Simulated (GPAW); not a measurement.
Consider Y on a Zr site in ZrB2.

```
Y Zr B
1.0
     6.34000    0.00000    0.00000
    -3.17000    5.49060    0.00000
     0.00000    0.00000    7.06600
Y Zr B
1 7 16
Direct
  0.00000 0.00000 0.00000
  0.00000 0.00000 0.50000
  0.00000 0.50000 0.00000
  0.50000 0.00000 0.00000
  0.00000 0.50000 0.50000
  0.50000 0.00000 0.50000
  0.50000 0.50000 0.00000
  0.50000 0.50000 0.50000
  0.33579 0.16789 0.25354
  0.33579 0.16789 0.74646
  0.33333 0.66667 0.25173
  0.83211 0.16789 0.25354
  0.33333 0.66667 0.74827
  0.83211 0.16789 0.74646
  0.83211 0.66421 0.25354
  0.83211 0.66421 0.74646
  0.16789 0.33579 0.25354
  0.16789 0.33579 0.74646
  0.16789 0.83211 0.25354
  0.66667 0.33333 0.25173
  0.16789 0.83211 0.74646
  0.66667 0.33333 0.74827
  0.66421 0.83211 0.25354
  0.66421 0.83211 0.74646
```

Absorber: atom 1, with 12 B at 2.57 Å (12-fold; the defect atom itself). Method: GPAW, PBE, excited-electron core hole (neutral cell), 24-atom cell with 6.3 Å between holes, 5×5×4 k points, dipole transitions, Gaussian full width 1.5 eV up to 4 eV, rising linearly to 3.5 eV at 25 eV.

Q: Predict the near-edge structure at the Y L₃ edge.

Main maxima up to 26 eV above the zero (height): 4.2 eV (2.73). At an L edge the dipole rule selects empty d (and weakly s) states on the absorber, and the strong line at the onset measures the empty part of its d band. 

The Y L₃ spectrum (energy from the lowest empty level; intensity scaled to a mean of 1 over the first 20 eV):

```tsv
E (eV)	isotropic	ε ∥ x	ε ∥ z
-2.0	0.00	0.00	0.00
-1.4	0.00	0.01	0.00
-0.8	0.04	0.04	0.04
-0.2	0.18	0.18	0.19
0.4	0.49	0.48	0.52
1.0	0.89	0.86	0.93
1.6	1.25	1.21	1.31
2.2	1.56	1.51	1.66
2.8	1.90	1.85	1.99
3.4	2.36	2.34	2.39
4.0	2.71	2.75	2.61
4.6	2.62	2.70	2.45
5.2	2.22	2.23	2.18
5.8	1.88	1.80	2.05
6.4	1.67	1.58	1.86
7.0	1.43	1.42	1.47
7.6	1.21	1.26	1.10
8.2	1.02	1.08	0.90
8.8	0.87	0.90	0.81
9.4	0.79	0.78	0.81
10.0	0.78	0.74	0.86
10.6	0.77	0.72	0.87
11.2	0.69	0.65	0.78
11.8	0.58	0.56	0.63
12.4	0.48	0.49	0.48
13.0	0.41	0.44	0.36
13.6	0.37	0.40	0.29
14.2	0.34	0.38	0.27
14.8	0.33	0.36	0.26
15.4	0.33	0.36	0.28
16.0	0.36	0.39	0.31
16.6	0.40	0.42	0.35
17.2	0.43	0.45	0.40
17.8	0.46	0.46	0.45
18.4	0.47	0.47	0.48
19.0	0.48	0.48	0.48
19.6	0.48	0.49	0.46
20.2	0.47	0.49	0.45
20.8	0.47	0.48	0.44
21.4	0.46	0.48	0.43
22.0	0.47	0.48	0.44
22.6	0.48	0.49	0.45
23.2	0.49	0.51	0.46
23.8	0.51	0.53	0.46
24.4	0.52	0.55	0.46
25.0	0.53	0.57	0.46
25.6	0.55	0.59	0.47
26.2	0.57	0.60	0.51
26.8	0.60	0.61	0.57
```

The hole lies in one spin channel, while the script sums the empty states of both and takes the lower zero; where the two channels are split, this blurs and shifts the curve. Only the L₃ part is meant: spin–orbit coupling of the core level isn't computed and the L₂ copy isn't added. The starting moments shrank to 0.00 μB or less, so this is hardly a magnetic state. In so small a cell the defects form an ordered array, and no site is far from one. The holes are only 6.3 Å apart, so the shape is probably not converged with cell size; no larger cell was run here.

Wall times of the underlying runs (GPAW, PBE, spin-polarised, YZr7B16, 24 atoms, cutoff 400 eV), all on 4 MPI ranks of Arm Neoverse V1, shared host:

| run | k-mesh | spectrum's k-mesh | empty bands | core hole | wall time |
| --- | --- | --- | --- | --- | --- |
| SCF | 3×3×2 | – | – | – | 2 min |
| core-level spectrum | 4×4×3 | 5×5×4 | 156 | XCH | 14 min |

[Banner, clock and machine lines of the logs are left out without a mark of their own.]

[Logs are printed without paths, hosts, clocks, repeated set-up lines and the standing remarks that a program may print on its own settings, such as how far it seeks lower states.]

[Hosts, paths, dates, database ids (printed as entryN), source tags and the programs' standing remarks are cut or masked in the printed files.]

[Lists of maxima count a maximum above −3 eV only where it reaches 4 % of the highest in the window and stands out from its surroundings by 2 % of it (1.5 % where it reaches 55 %); shoulders and weaker maxima are passed over, and of the rest the first, up to two pre-edge ones and the few strongest are named.]
